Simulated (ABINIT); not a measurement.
# Li2HN (R3m): G0W0 in ABINIT against the plane-wave cutoff

Wanted: the cheapest plane-wave cutoff that holds the gap of Li2HN (R3m).

Program: ABINIT 10.8.3. Level of theory: PBEsol and many-body steps on it, plane waves. Results are calculated unless marked as measured.

## Step 1: Starting point

Symmetry: R3m, No. 160, trigonal system. The conventional cell has a = 3.603 Å, b = 3.603 Å, c = 9.097 Å, α = 90.00°, β = 90.00°, γ = 120.00°. Nearest to Li lie 1 H at 1.76 Å and 3 N at 2.09 Å. Li has 4 N at 2.07 to 2.29 Å and 3 H at 2.08 Å nearest. H has 1 N at 1.03 Å and 4 Li at 1.76 to 2.08 Å nearest. N has 1 H at 1.03 Å and 7 Li at 2.07 to 2.29 Å nearest. Farther neighbours and most contacts between anions are not listed.

Structure file:

```cif
data_structure
_symmetry_space_group_name_H-M 'R3m:H'
_symmetry_Int_Tables_number 160
_cell_length_a 3.6031
_cell_length_b 3.6031
_cell_length_c 9.0970
_cell_angle_alpha 90.000
_cell_angle_beta 90.000
_cell_angle_gamma 120.000
_cell_volume 102.28
loop_
_atom_site_label
_atom_site_type_symbol
_atom_site_symmetry_multiplicity
_atom_site_Wyckoff_symbol
_atom_site_fract_x
_atom_site_fract_y
_atom_site_fract_z
_atom_site_occupancy
Li1 Li 3 a 0.66667 0.33333 0.05112 1
Li2 Li 3 a 0.00000 0.00000 0.25275 1
H1 H 3 a 0.66667 0.33333 0.24482 1
N1 N 3 a 0.00000 0.00000 0.02497 1
```

The cell and positions are those that the Materials Project relaxed with its own functionals (PBE, PBE+U or r2SCAN), kept fixed.

## Step 2: Empty states on the mesh, 4×4×4 mesh, 91 bands

This step: ABINIT 10.8.3; DFT, PBEsol, plane waves, norm-conserving pseudopotentials.

The sums over transitions need many empty states on a uniform mesh; this step solves for them.

The input, run.abi:

```
acell 3*1.0 Angstrom
rprim 
  1.801550854310 1.040125870694 3.032341226900
  -1.801550854310 1.040125870694 3.032341226900
  0.000000000000 -2.080251741389 3.032341226900
ntypat 3
znucl 3 1 7
natom 4
typat 1 1 2 3
xred 
  0.282210000000 0.282210000000 0.282210000000
  0.747246000000 0.747246000000 0.747246000000
  0.088517000000 0.088517000000 0.088517000000
  0.975026000000 0.975026000000 0.975026000000
pp_dirpath "pseudos"
pseudos "Li.upf, H.upf, N.upf"
ecut 36
ngkpt 4 4 4
nshiftk 1
shiftk 0 0 0
kptopt 1
chksymbreak 0
irdden 1
istwfk *1
nband 91
prtvol 0
optdriver 6
gwr_task "HDIAGO"
paral_kgb 0
occopt 1
indata_prefix "in"
outdata_prefix "out"
tmpdata_prefix "tmp"
```

Run with:

```sh
> OMP_NUM_THREADS=1 mpirun -n 4 abinit run.abi > log
```

Numbers of over 12 decimals in the logs are rounded to 6 here.

Output:

```text
.Version 10.8.3 of ABINIT. v10.8.2 released Aug 2026.

 Symmetries : space group R3 m (#160); Bravais hR (rhombohedral)
[... echo of the input left out ...]
== DATASET  1 ==================================================================
-   mpi_nproc: 4, omp_nthreads: 1 (-1 if OMP is not activated)

--- !DatasetInfo
iteration_state: {dtset: 1, }
dimensions: {natom: 4, nkpt: 13, mband: 91, nsppol: 1, nspinor: 1, nspden: 1, mpw: 2393, }
cutoff_energies: {ecut:  36.0, pawecutdg:  -1.0, }
[...]
Direct band gap semiconductor
 Fundamental gap:     2.408 (eV)
   VBM:     1.344 (eV) at k: [ 0.0000E+00,  0.0000E+00,  0.0000E+00]
   CBM:     3.753 (eV) at k: [ 0.0000E+00,  0.0000E+00,  0.0000E+00]
 Direct gap:         2.408 (eV) at k: [ 0.0000E+00,  0.0000E+00,  0.0000E+00]

== END DATASET(S) ==============================================================
================================================================================

 -outvars: echo values of variables after computation  --------
           etotal      0.0000000000E+00
            nband          91
             nkpt          13
          spgroup         160
 [... the other variables as echoed above ...]

 Calculation completed.
```

Wall time 45 s (4 MPI ranks of Arm Neoverse V1, shared host); peak memory 1.5 GiB; 3 min of CPU time.

Numbers from this step:

* gap: 2.408 eV
* k of the valence top: 0, 0, 0
* k of the conduction bottom: 0, 0, 0
* least direct gap: 2.408 eV
* k points computed: 13
* lowest point of the top converged band, above the valence top: 89.4854 eV

On this mesh the gap is 2.408 eV.

The density comes from a self-consistent run that is not shown.

## Step 3: Empty states on the mesh, 4×4×4 mesh, 29 bands

Edit run.abi of step 2 so:

```diff
@@ -16,3 +16,3 @@
 pseudos "Li.upf, H.upf, N.upf"
-ecut 36
+ecut 22
 ngkpt 4 4 4
@@ -22,10 +22,10 @@
 chksymbreak 0
+iscf -2
 irdden 1
 istwfk *1
-nband 91
+nband 29
+nbdbuf 4
+tolwfr 1e-09
+nstep 60
 prtvol 0
-optdriver 6
-gwr_task "HDIAGO"
-paral_kgb 0
-occopt 1
 indata_prefix "in"
```

Output:

```text
.Version 10.8.3 of ABINIT. v10.8.2 released Aug 2026.

 Symmetries : space group R3 m (#160); Bravais hR (rhombohedral)
[... echo of the input left out ...]
== DATASET  1 ==================================================================
-   mpi_nproc: 4, omp_nthreads: 1 (-1 if OMP is not activated)

--- !DatasetInfo
iteration_state: {dtset: 1, }
dimensions: {natom: 4, nkpt: 13, mband: 29, nsppol: 1, nspinor: 1, nspden: 1, mpw: 1140, }
cutoff_energies: {ecut:  22.0, pawecutdg:  -1.0, }
[...]
0.35911    0.35911    0.52105    0.58365    0.58365    0.60041    0.60041    0.73129
   0.86549    0.88909    0.88909    0.90645    1.12229    1.34558    1.34558    1.42533
   1.42533    1.44321    1.44321    1.48542    1.51751
 prteigrs : prtvol=0 or 1, do not print more k-points.

== END DATASET(S) ==============================================================
================================================================================

 -outvars: echo values of variables after computation  --------
            nband          29
             nkpt          13
          spgroup         160
 [... the other variables as echoed above ...]

 Calculation completed.
```

The job ended after 3.6 s (4 MPI ranks; peak memory 0.23 GiB).

Numbers from this step:

- gap: 2.388 eV
- k of the valence top: 0, 0, 0
- k of the conduction bottom: 0, 0, 0
- least direct gap: 2.388 eV
- k points computed: 13
- lowest point of the top converged band, above the valence top: 32.17 eV

On this mesh the gap is 2.388 eV.

## Step 4: Empty states on the mesh, 4×4×4 mesh, 29 bands

Edit run.abi of step 3 so:

```diff
@@ -16,3 +16,3 @@
 pseudos "Li.upf, H.upf, N.upf"
-ecut 22
+ecut 29
 ngkpt 4 4 4
```

Output:

```text
.Version 10.8.3 of ABINIT. v10.8.2 released Aug 2026.

 Symmetries : space group R3 m (#160); Bravais hR (rhombohedral)
[... echo of the input left out ...]
== DATASET  1 ==================================================================
-   mpi_nproc: 4, omp_nthreads: 1 (-1 if OMP is not activated)

--- !DatasetInfo
iteration_state: {dtset: 1, }
dimensions: {natom: 4, nkpt: 13, mband: 29, nsppol: 1, nspinor: 1, nspden: 1, mpw: 1747, }
cutoff_energies: {ecut:  29.0, pawecutdg:  -1.0, }
[...]
0.35922    0.35922    0.52078    0.58307    0.58307    0.60032    0.60032    0.72818
   0.86090    0.88480    0.88480    0.90284    1.12131    1.34551    1.34551    1.42533
   1.42533    1.44338    1.44338    1.48276    1.51745
 prteigrs : prtvol=0 or 1, do not print more k-points.

== END DATASET(S) ==============================================================
================================================================================

 -outvars: echo values of variables after computation  --------
            nband          29
             nkpt          13
          spgroup         160
 [... the other variables as echoed above ...]

 Calculation completed.
```

It took 4.6 s on 4 MPI ranks; peak memory 0.25 GiB; 18 s of CPU time.

Numbers from this step:

```yaml
gap: 2.409 eV
k_of_the_valence_top: 0, 0, 0
k_of_the_conduction_bottom: 0, 0, 0
least_direct_gap: 2.409 eV
k_points_computed: 13
lowest_point_of_the_top_converged_band_above_the_valence_top: 32.19 eV
```

On this mesh the gap is 2.409 eV.

## Step 5: Empty states on the mesh, 4×4×4 mesh, 29 bands

Edit run.abi of step 4 so:

```diff
@@ -16,3 +16,3 @@
 pseudos "Li.upf, H.upf, N.upf"
-ecut 29
+ecut 45
 ngkpt 4 4 4
```

Output:

```text
.Version 10.8.3 of ABINIT. v10.8.2 released Aug 2026.

 Symmetries : space group R3 m (#160); Bravais hR (rhombohedral)
[... echo of the input left out ...]
== DATASET  1 ==================================================================
-   mpi_nproc: 4, omp_nthreads: 1 (-1 if OMP is not activated)

--- !DatasetInfo
iteration_state: {dtset: 1, }
dimensions: {natom: 4, nkpt: 13, mband: 29, nsppol: 1, nspinor: 1, nspden: 1, mpw: 3341, }
cutoff_energies: {ecut:  45.0, pawecutdg:  -1.0, }
[...]
0.35911    0.35911    0.52061    0.58291    0.58291    0.60024    0.60024    0.72773
   0.86034    0.88414    0.88414    0.90228    1.12110    1.34537    1.34537    1.42526
   1.42526    1.44334    1.44334    1.48233    1.51736
 prteigrs : prtvol=0 or 1, do not print more k-points.

== END DATASET(S) ==============================================================
================================================================================

 -outvars: echo values of variables after computation  --------
            nband          29
             nkpt          13
          spgroup         160
 [... the other variables as echoed above ...]

 Calculation completed.
```

Wall time 8.2 s (4 MPI ranks); peak memory 0.27 GiB.

Numbers from this step:

```
gap                                                           : 2.408 eV
k of the valence top                                          : 0, 0, 0
k of the conduction bottom                                    : 0, 0, 0
least direct gap                                              : 2.408 eV
k points computed                                             : 13
lowest point of the top converged band, above the valence top : 32.19 eV
```

On this mesh the gap is 2.408 eV.

## Step 6: Screening, 4×4×4 mesh, 25 bands, screening to 106.1 eV

The RPA dielectric matrix is built and inverted for each q.

This step: RPA screening on PBEsol, plane waves, norm-conserving pseudopotentials.

Edit run.abi of step 5 so:

```diff
@@ -16,3 +16,3 @@
 pseudos "Li.upf, H.upf, N.upf"
-ecut 45
+ecut 22
 ngkpt 4 4 4
@@ -22,10 +22,11 @@
 chksymbreak 0
-iscf -2
-irdden 1
 istwfk *1
-nband 29
-nbdbuf 4
-tolwfr 1e-09
-nstep 60
-prtvol 0
+occopt 1
+irdwfk 1
+optdriver 3
+nband 25
+ecuteps 3.9
+inclvkb 2
+awtr 1
+symchi 1
 indata_prefix "in"
```

Output:

```text
.Version 10.8.3 of ABINIT. v10.8.2 released Aug 2026.

 Symmetries : space group R3 m (#160); Bravais hR (rhombohedral)
[... echo of the input left out ...]
== DATASET  1 ==================================================================
-   mpi_nproc: 4, omp_nthreads: 1 (-1 if OMP is not activated)

--- !DatasetInfo
iteration_state: {dtset: 1, }
dimensions: {natom: 4, nkpt: 13, mband: 25, nsppol: 1, nspinor: 1, nspden: 1, mpw: 1140, }
cutoff_energies: {ecut:  22.0, pawecutdg:  -1.0, }
electrons: {nelect:   1.20000000E+01, charge:   0.00000000E+00, occopt:   1.00000000E+00, tsmear:   1.00000000E-02, }

 SCREENING: Calculation of the susceptibility and dielectric matrices

 Based on a program developped by R.W. Godby, V. Olevano, G. Onida, and L. Reining.
 Incorporated in ABINIT by V. Olevano, G.-M. Rignanese, and M. Torrent.
.Using double precision arithmetic ; gwpc =  8

[... cell and pseudopotentials left out ...]
--------------------------------------------------------------------------------

 ==== K-mesh for the wavefunctions ====
 Number of points in the irreducible wedge :    13
[... list of points left out ...]
 Together with  6 symmetry operations and time-reversal symmetry
 yields    64 points in the full Brillouin Zone.

 ==== Q-mesh for the screening function ====
 Number of points in the irreducible wedge :    13
[... list of points left out ...]
 Together with  6 symmetry operations and time-reversal symmetry
 yields    64 points in the full Brillouin Zone.

 setmesh: FFT mesh size selected  =    24x   24x   24
          total number of points  =        13824

 vcoul_init : cutoff-mode = AUXILIARY_FUNCTION
 q-points for optical limit:   1
     1)      0.000010    0.000020    0.000030

- screening: taking advantage of time-reversal symmetry
- Maximum band index for partially occupied states nbvw = 6
- Remaining bands to be divided among processors   nbcw = 19
- Number of bands treated by each node ~4

 Number of electrons calculated from density =   12.0000; Expected =   12.0000
 average of density, n =  0.052158
 r_s =    1.6603
 omega_plasma =   22.0301 [eV]

 calculating chi0 at frequencies [eV] :
  1    0.000000E+00    0.000000E+00
  2    0.000000E+00    2.203013E+01

--------------------------------------------------------------------------------
  q-point number  1        q = ( 0.000000, 0.000000, 0.000000) [r.l.u.]
--------------------------------------------------------------------------------
[... chi0 elements left out ...]
 For q-point:  0.000010 0.000020 0.000030
  dielectric constant =   3.6431
  dielectric constant without local fields =   4.1490

  Average fulfillment of the sum rule on Im[epsilon] for q-point    1 :     35.18  [%]
[... wings left out ...]
  q-point number  2        q = ( 0.250000, 0.000000, 0.000000) [r.l.u.]
--------------------------------------------------------------------------------
[... chi0 elements left out ...]
  Average fulfillment of the sum rule on Im[epsilon] for q-point    2 :     57.51  [%]

 [... 11 further q-points ...]
```

Elapsed: 5.3 s, on 4 MPI ranks; peak memory 0.37 GiB; 21 s of CPU time.

Numbers from this step:

* ε∞ with local fields, on this mesh, along the program's q direction: 3.643
* the same without local fields: 4.149
* plasma frequency: 22.03 eV
* plane waves in the screening matrix: 71

Local fields lower ε∞ by 12 %. On a Γ-centred mesh this coarse the value itself is usually too large, while a short band sum pulls it down.

## Step 7: 22 Ha

This step: G0W0 on PBEsol, plane waves, norm-conserving pseudopotentials.

Edit run.abi of step 6 so:

```diff
@@ -25,8 +25,15 @@
 irdwfk 1
-optdriver 3
+optdriver 4
 nband 25
+gwcalctyp 0
+ecutsigx 22
+symsigma 1
+nkptgw 1
+kptgw 
+  0.0000000000 0.0000000000 0.0000000000
+bdgw 
+  5 8
 ecuteps 3.9
-inclvkb 2
-awtr 1
-symchi 1
+irdscr 1
+ppmodel 1
 indata_prefix "in"
```

Output:

```text
.Version 10.8.3 of ABINIT. v10.8.2 released Aug 2026.

 Symmetries : space group R3 m (#160); Bravais hR (rhombohedral)
[... echo of the input left out ...]
== DATASET  1 ==================================================================
-   mpi_nproc: 4, omp_nthreads: 1 (-1 if OMP is not activated)

--- !DatasetInfo
iteration_state: {dtset: 1, }
dimensions: {natom: 4, nkpt: 13, mband: 25, nsppol: 1, nspinor: 1, nspden: 1, mpw: 1140, }
cutoff_energies: {ecut:  22.0, pawecutdg:  -1.0, }
electrons: {nelect:   1.20000000E+01, charge:   0.00000000E+00, occopt:   1.00000000E+00, tsmear:   1.00000000E-02, }

 SIGMA: Calculation of the GW corrections

 Based on a program developped by R.W. Godby, V. Olevano, G. Onida, and L. Reining.
 Incorporated in ABINIT by V. Olevano, G.-M. Rignanese, and M. Torrent.
.Using double precision arithmetic ; gwpc =  8

[... cell and pseudopotentials left out ...]
--------------------------------------------------------------------------------

 ==== K-mesh for the wavefunctions ====
 Number of points in the irreducible wedge :    13
[... list of points left out ...]
 Together with  6 symmetry operations and time-reversal symmetry
 yields    64 points in the full Brillouin Zone.

 ==== Q-mesh for screening function ====
 Number of points in the irreducible wedge :    13
[... list of points left out ...]
 Together with  6 symmetry operations and time-reversal symmetry
 yields    64 points in the full Brillouin Zone.

 vcoul_init : cutoff-mode = AUXILIARY_FUNCTION
 q-points for optical limit:   1
     1)      0.000010    0.000020    0.000030
 setmesh: FFT mesh size selected  =    30x   30x   30
          total number of points  =        27000

 Number of electrons calculated from density =   12.0000; Expected =   12.0000
 average of density, n =  0.052158
 r_s =    1.6603
 omega_plasma =   22.0301 [eV]

 === KS Band Gaps ===
  >>>> For spin  1
   Minimum direct gap =   2.3877 [eV], located at k-point      :   0.0000  0.0000  0.0000
   Fundamental gap    =   2.3877 [eV], Top of valence bands at :   0.0000  0.0000  0.0000
                                       Bottom of conduction at :   0.0000  0.0000  0.0000
 SIGMA fundamental parameters:
 PLASMON POLE MODEL  1
 number of plane-waves for SigmaX                 1135
 number of plane-waves for SigmaC and W             71
 number of plane-waves for wavefunctions          1135
 number of bands                                    25
 number of independent spin polarizations            1
 number of spinorial components                      1
 number of k-points in IBZ                          13
 number of q-points in IBZ                          13
 number of symmetry operations                       6
 number of k-points in BZ                           64
 number of q-points in BZ                           64
 number of frequencies for dSigma/dE                 9
 frequency step for dSigma/dE [eV]                0.25
 number of omega for Sigma on real axis              0
 max omega for Sigma on real axis  [eV]           0.00
 zcut for avoiding poles [eV]                     0.10

 EPSILON^-1 parameters (SCR file):
 dimension of the eps^-1 matrix on file             71
 dimension of the eps^-1 matrix used                71
 number of plane-waves for wavefunctions          1135
 number of bands                                    25
 number of q-points in IBZ                          13
 number of frequencies                               2
 number of real frequencies                          1
 number of imag frequencies                          1

 matrix elements of self-energy operator (all in [eV])

 Perturbative Calculation

--- !SelfEnergy_ee
iteration_state: {dtset: 1, }
kpoint     : [   0.000,    0.000,    0.000, ]
spin       : 1
KS_gap     :    2.388
QP_gap     :    3.876
Delta_QP_KS:    1.488
data: !SigmaeeData |
     Band     E0 <VxcDFT>   SigX SigC(E0)      Z dSigC/dE  Sig(E)    E-E0       E
        5   1.376 -15.884 -19.904   3.514   0.776  -0.289 -16.277  -0.393   0.983
        6   1.376 -15.884 -19.904   3.514   0.776  -0.289 -16.277  -0.393   0.983
        7   3.764 -10.205  -5.763  -3.107   0.821  -0.218  -9.110   1.095   4.859
        8   8.143  -9.325  -4.071  -3.466   0.826  -0.211  -7.849   1.477   9.619

== END DATASET(S) ==============================================================
================================================================================

 -outvars: echo values of variables after computation  --------
           etotal      0.0000000000E+00
            nband          25
             nkpt          13
          spgroup         160
 [... the other variables as echoed above ...]

 Calculation completed.
```

The job ended after 2.1 s (4 MPI ranks; peak memory 0.09 GiB).

This step gave:

- G0W0 gap on the points computed: 3.876 eV
- starting gap on the mesh: 2.388 eV
- k of the valence top: 0, 0, 0
- k of the conduction bottom: 0, 0, 0
- Z at the valence top: 0.776
- Z at the conduction bottom: 0.821
- least direct G0W0 gap on the computed points: 3.876 eV

[end of part 1 of 2]

[Paths, hosts, dates, memory and timing lines, banners, echoed tables and standing remarks are left out of the program output.]

[Logs are printed without paths, hosts, clocks, repeated set-up lines and the standing remarks that a program may print on its own settings, such as how far it seeks lower states.]

[Runs of the session that timed out or met a known fault of the program may be left out.]

[Hosts, paths, dates, database ids (printed as entryN), source tags and the programs' standing remarks are cut or masked in the printed files.]

[G0W0 gaps are taken among the corrected bands and points alone; a level outside them can change the order at an edge.]

[Where the unnamed code stands beside ABINIT at settings called matched, ABINIT's density can come from a denser mesh and the files from another edition; pairs whose starting gaps differed by over 0.03 eV were left out, so agreement reads better than it is.]
